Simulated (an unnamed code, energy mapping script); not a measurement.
# NaFeAs: energy mapping under LDA

Wanted: the magnetic order of NaFeAs, its couplings and an estimate of its ordering temperature, by LDA.

Program: the unnamed code. Level of theory: LDA, standard search for lower states; plane waves, collinear spin, no spin–orbit coupling. Results are calculated unless marked as measured.

Report form: the programs' logs are mostly left out.

In doubt: warnings of the run leave room for a lower electronic state, so energies may not be the lowest and differences between runs may mislead.

**1. Set-up**

The structure is tetragonal, space group P4/nmm (No. 129). The conventional cell has a = 3.877 Å, b = 3.877 Å, c = 7.322 Å, α = 90.00°, β = 90.00°, γ = 90.00°. Na has 5 As at 2.94 to 3.14 Å and 4 Fe at 3.26 Å nearest. Fe has 4 As at 2.49 Å and 4 Fe at 2.74 Å and 4 Na at 3.26 Å nearest. Nearest to As lie 4 Fe at 2.49 Å and 5 Na at 2.94 to 3.14 Å. Farther neighbours are not listed.

Structure file:

```cif
data_structure
_symmetry_space_group_name_H-M 'P 1'
_symmetry_Int_Tables_number 1
_cell_length_a 3.8768
_cell_length_b 3.8768
_cell_length_c 7.3222
_cell_angle_alpha 90.000
_cell_angle_beta 90.000
_cell_angle_gamma 90.000
_cell_volume 110.05
loop_
_atom_site_label
_atom_site_type_symbol
_atom_site_fract_x
_atom_site_fract_y
_atom_site_fract_z
_atom_site_occupancy
Na1 Na 0.00000 0.50000 0.35718 1
Na2 Na 0.50000 0.00000 0.64282 1
Fe3 Fe 0.00000 0.00000 0.00000 1
Fe4 Fe 0.50000 0.50000 0.00000 1
As5 As 0.50000 0.00000 0.21372 1
As6 As 0.00000 0.50000 0.78628 1
```

The cell comes from a database of computed structures, and need not be the one that the compound takes in experiment.

No correction acts on the open shell here, which makes this the cheap baseline. Settings are also changed on purpose: standard search for lower states.

**2. A first run with parallel moments**

One run in the crystal's own cell, under PBE with U = 4.05 eV on Fe d, shows which elements keep a moment. Transition or f elements with 0.3 μB or more enter the spin model; moments induced on other atoms do not.

Input file input.yaml:

```yaml
crystal:
  lattice:
    - [3.87676772, 0.0, 0.0]
    - [0.0, 3.87676772, 0.0]
    - [0.0, 0.0, 7.32216623]
  atoms:
    - { symbol: Na, position: [0.0, 0.5, 0.3571843] }
    - { symbol: Na, position: [0.5, 0.0, 0.6428157] }
    - { symbol: Fe, position: [0.0, 0.0, 0.0], spin: 2.8 }
    - { symbol: Fe, position: [0.5, 0.5, 0.0], spin: 2.8 }
    - { symbol: As, position: [0.5, 0.0, 0.21371917] }
    - { symbol: As, position: [0.0, 0.5, 0.78628083] }
magnetization:
  spin_polarized: true
kpoints:
  mp_grid: { grid: [10, 10, 6] }
hamiltonian:
  xc: pbe
  hubbard: { sites: [{ species: Fe, l: d, u_eff: 4.05 }] }
scf:
  occupations: { method: fermi_dirac, width: 0.1 }
output:
  eigenvalues: true
```

Run with:

```bash
$ dft run input.yaml --threads 4 --pin off --max-ram 9216MiB --backend cpu --events-out ev --progress --plain --runs-dir out
```

It took 8.9 min on 4 threads of Arm Neoverse V1, shared host; peak memory 5.5 GiB.

The run was stopped unfinished when the time set aside for it ran out, so what it printed is not taken as a result.

**3. Parallel start in cell A (6 atoms)**

The parallel order is the zero of energy for this cell and mesh.

input.yaml: that of step 2 with these lines changed.

```diff
@@ -17,6 +17,6 @@
 hamiltonian:
-  xc: pbe
-  hubbard: { sites: [{ species: Fe, l: d, u_eff: 4.05 }] }
+  xc: lda
 scf:
   occupations: { method: fermi_dirac, width: 0.1 }
+  lower_state_search: standard
 output:
```

The job ended after 66 s (4 threads; peak memory 0.91 GiB).

Spin moment in the sphere by atom:

```csv
atom,spin moment in the sphere (μB)
Na1,0.00
Na2,0.00
Fe3,-2.05
Fe4,2.05
As5,0.00
As6,0.00
```

The run ends antiferromagnetic, not as typed: a moment turned or collapsed in the SCF or in the program's search for a lower state.

**4. Parallel start in cell B (12 atoms)**

The parallel order again, as the reference for this cell.

Input file input.yaml:

```yaml
crystal:
  lattice:
    - [-3.87676772, 0.0, 0.0]
    - [0.0, -7.75353544, 0.0]
    - [0.0, 3.87676772, 7.32216623]
  atoms:
    - { symbol: Na, position: [0.0, 0.42859215, 0.3571843] }
    - { symbol: Na, position: [0.0, 0.92859215, 0.3571843] }
    - { symbol: Na, position: [0.5, 0.82140785, 0.6428157] }
    - { symbol: Na, position: [0.5, 0.32140785, 0.6428157] }
    - { symbol: Fe, position: [0.0, 0.5, 0.0], spin: 2.8 }
    - { symbol: Fe, position: [0.0, 0.0, 0.0], spin: 2.8 }
    - { symbol: Fe, position: [0.5, 0.25, 0.0], spin: 2.8 }
    - { symbol: Fe, position: [0.5, 0.75, 0.0], spin: 2.8 }
    - { symbol: As, position: [0.5, 0.606859585, 0.21371917] }
    - { symbol: As, position: [0.5, 0.106859585, 0.21371917] }
    - { symbol: As, position: [0.0, 0.643140415, 0.78628083] }
    - { symbol: As, position: [0.0, 0.143140415, 0.78628083] }
magnetization:
  spin_polarized: true
kpoints:
  mp_grid: { grid: [10, 6, 6] }
hamiltonian:
  xc: lda
scf:
  occupations: { method: fermi_dirac, width: 0.1 }
  lower_state_search: standard
output:
  eigenvalues: true
```

Wall time 3.4 min (4 threads); peak memory 3.1 GiB.

Spin moment in the sphere by atom:

```csv
atom,spin moment in the sphere (μB)
Na1,0.01
Na2,-0.01
Na3,-0.01
Na4,0.01
Fe5,-2.12
Fe6,2.12
Fe7,-2.12
Fe8,2.12
As9,0.02
As10,-0.02
As11,-0.02
As12,0.02
```

The run ends antiferromagnetic, not as typed: a moment turned or collapsed in the SCF or in the program's search for a lower state.

**5. Run 3 (parallel; cell C, 12 atoms)**

This run holds the same structure in another cell (a 3.877 → 5.483 Å, b 7.754 → 5.483 Å, α 117.9 → 109.3°, β 90.0 → 109.3°).

Input file input.yaml:

```yaml
crystal:
  lattice:
    - [-3.87676772, 3.87676772, 0.0]
    - [3.87676772, 3.87676772, 0.0]
    - [0.0, -3.87676772, -7.32216623]
  atoms:
    - { symbol: Na, position: [0.07140785, 0.07140785, 0.6428157] }
    - { symbol: Na, position: [0.57140785, 0.57140785, 0.6428157] }
    - { symbol: Na, position: [0.42859215, 0.92859215, 0.3571843] }
    - { symbol: Na, position: [0.92859215, 0.42859215, 0.3571843] }
    - { symbol: Fe, position: [0.0, 0.0, 0.0], spin: 2.8 }
    - { symbol: Fe, position: [0.5, 0.5, 0.0], spin: 2.8 }
    - { symbol: Fe, position: [0.0, 0.5, 0.0], spin: 2.8 }
    - { symbol: Fe, position: [0.5, 0.0, 0.0], spin: 2.8 }
    - { symbol: As, position: [0.643140415, 0.143140415, 0.78628083] }
    - { symbol: As, position: [0.143140415, 0.643140415, 0.78628083] }
    - { symbol: As, position: [0.856859585, 0.856859585, 0.21371917] }
    - { symbol: As, position: [0.356859585, 0.356859585, 0.21371917] }
magnetization:
  spin_polarized: true
kpoints:
  mp_grid: { grid: [8, 8, 8] }
hamiltonian:
  xc: lda
scf:
  occupations: { method: fermi_dirac, width: 0.1 }
  lower_state_search: standard
output:
  eigenvalues: true
```

The job ended after 2.7 min (4 threads; peak memory 2.6 GiB).

The run ends antiferromagnetic, not as typed: a moment turned or collapsed in the SCF or in the program's search for a lower state.

**6. Mapping onto a Heisenberg model**

Each energy difference is a sum of couplings weighted by the pairs that the order reverses. A few near shells are fitted to the differences by least squares. Energies are those extrapolated to zero occupation width, not the free energies F.

The orders that converged (zero: parallel moments in the same cell):

```csv
order,atoms,energy (meV a magnetic atom),moments (μB),moments kept as typed
parallel in cell A (typed; ended antiferromagnetic),6,-,2.05,no
parallel in cell B (typed; ended antiferromagnetic),12,-,2.12,no
parallel in cell C (typed; ended antiferromagnetic),12,-,2.12,no
```

No pair of orders in one cell converged with its signs kept, so no coupling can be fitted.

**7. What came out**

```json
{"couplings": "not obtained"}
```

In words: Only parallel starts were run, since none kept its moments as typed; they end antiferromagnetic.

3 further runs of the session are left out of this account and of its counts and ranges: runs hit by known faults of a program or its files, repeats, responses too ill-conditioned to give a U, cells squeezed past sense, harmless faults, or fits whose shells could not be counted again from the structure.

[Logs and program files are shortened in this print: banners, set-up blocks, solver, clock and traceback lines can be left out without a mark of their own.]

[Logs are printed without paths, hosts, clocks, repeated set-up lines and the standing remarks that a program may print on its own settings, such as how far it seeks lower states.]

[Hosts, paths, dates, database ids (printed as entryN), source tags and the programs' standing remarks are cut or masked in the printed files.]

[Where a cell is said to come from a database of computed structures, the database is the Materials Project.]
